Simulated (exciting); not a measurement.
Consider Mg3ZnO4, space group Pm-3m.

```xyz
8
Lattice="4.2801 0.0000 0.0000 0.0000 4.2801 0.0000 0.0000 0.0000 4.2801" Properties=species:S:1:pos:R:3 pbc="T T T"
Zn    0.0000    0.0000    0.0000
Mg    2.1400    2.1400    0.0000
Mg    2.1400    0.0000    2.1400
Mg    0.0000    2.1400    2.1400
O     0.0000    2.1400    0.0000
O     0.0000    0.0000    2.1400
O     2.1400    2.1400    2.1400
O     2.1400    0.0000    0.0000
```

Absorber: atom 2, with 6 O at 2.14 Å (octahedral, site symmetry 4/mmm). Method: exciting, all-electron LAPW+lo, LDA, exchange and screened direct term (singlet BSE), 4×4×4 shifted k points, 28 conduction bands, |G+q| up to 3 bohr⁻¹, full RPA screening with nempty = 55, Lorentzian half width 0.45 eV.

Q: Predict the Mg K near-edge structure at this level.

Bound core exciton? No bright one: the first bright state (over 5 % of the brightest) lies at 2.23 eV from the Kohn–Sham onset and at 1.68 eV from the lowest bare transition of its own mesh; weaker or dark states reach down to -0.16 eV. Maxima (height): 3.3 eV (0.92), 5.5 eV (0.73), 7.2 eV (0.92) and 10.3 eV (1.00).

Energy from the Kohn–Sham onset, core level to the lowest empty state found on the meshes used; Im ε in relative units:

| E (eV) | Im ε |
| --- | --- |
| -1.5 | 0.03 |
| -1.0 | 0.03 |
| -0.5 | 0.04 |
| 0.0 | 0.05 |
| 0.5 | 0.08 |
| 1.0 | 0.12 |
| 1.5 | 0.18 |
| 2.0 | 0.32 |
| 2.5 | 0.55 |
| 3.0 | 0.83 |
| 3.5 | 0.85 |
| 4.0 | 0.66 |
| 4.5 | 0.63 |
| 5.0 | 0.68 |
| 5.5 | 0.73 |
| 6.0 | 0.71 |
| 6.5 | 0.73 |
| 7.0 | 0.88 |
| 7.5 | 0.88 |
| 8.0 | 0.72 |
| 8.5 | 0.71 |
| 9.0 | 0.75 |
| 9.5 | 0.90 |
| 10.0 | 0.98 |
| 10.5 | 0.97 |
| 11.0 | 0.83 |
| 11.5 | 0.54 |
| 12.0 | 0.36 |
| 12.5 | 0.28 |
| 13.0 | 0.23 |
| 13.5 | 0.19 |
| 14.0 | 0.17 |
| 14.5 | 0.17 |
| 15.0 | 0.17 |
| 15.5 | 0.15 |
| 16.0 | 0.15 |
| 16.5 | 0.16 |
| 17.0 | 0.18 |

A mesh of 64 points doesn't converge binding energies, and fine structure above the first lines is partly noise of the mesh. Exchange and the short-range direct term aren't converged in the kernel cutoff. The zero comes from the unshifted 3×3×3 ground-state mesh; it is exact only where the band minimum lies on that mesh. The Kohn–Sham onset, 1249 eV, is no photon energy (tabulated edge of the element: 1303 eV): the scale needs a rigid shift. No quasiparticle correction widens the gap or stretches the bands. Vibrations and energy-dependent lifetimes are left out. The structure is a Materials Project entry, computed there, and may be a hypothetical form.

Wall times in the study that this comes from, which may hold more runs than are used here (exciting, LDA, LAPW, Mg3ZnO4, 8 atoms), all on 4 MPI ranks of Intel Xeon at 2.50GHz (Skylake/Cascade Lake), shared host:

| run | k-mesh | empty bands | runs | wall time |
| --- | --- | --- | --- | --- |
| SCF | 3×3×3 | – | 2 | 93 to 96 s each |
| core-level BSE | 4×4×4 | 28 | 1 | 48 min |

Each time is that of one step. Some steps read the files of earlier runs, which need not all be listed here.

[Banner, clock and machine lines of the logs are left out without a mark of their own.]

[Logs are printed without paths, hosts, clocks, repeated set-up lines and the standing remarks that a program may print on its own settings, such as how far it seeks lower states.]

[Hosts, paths, dates, database ids (printed as entryN), source tags and the programs' standing remarks are cut or masked in the printed files.]
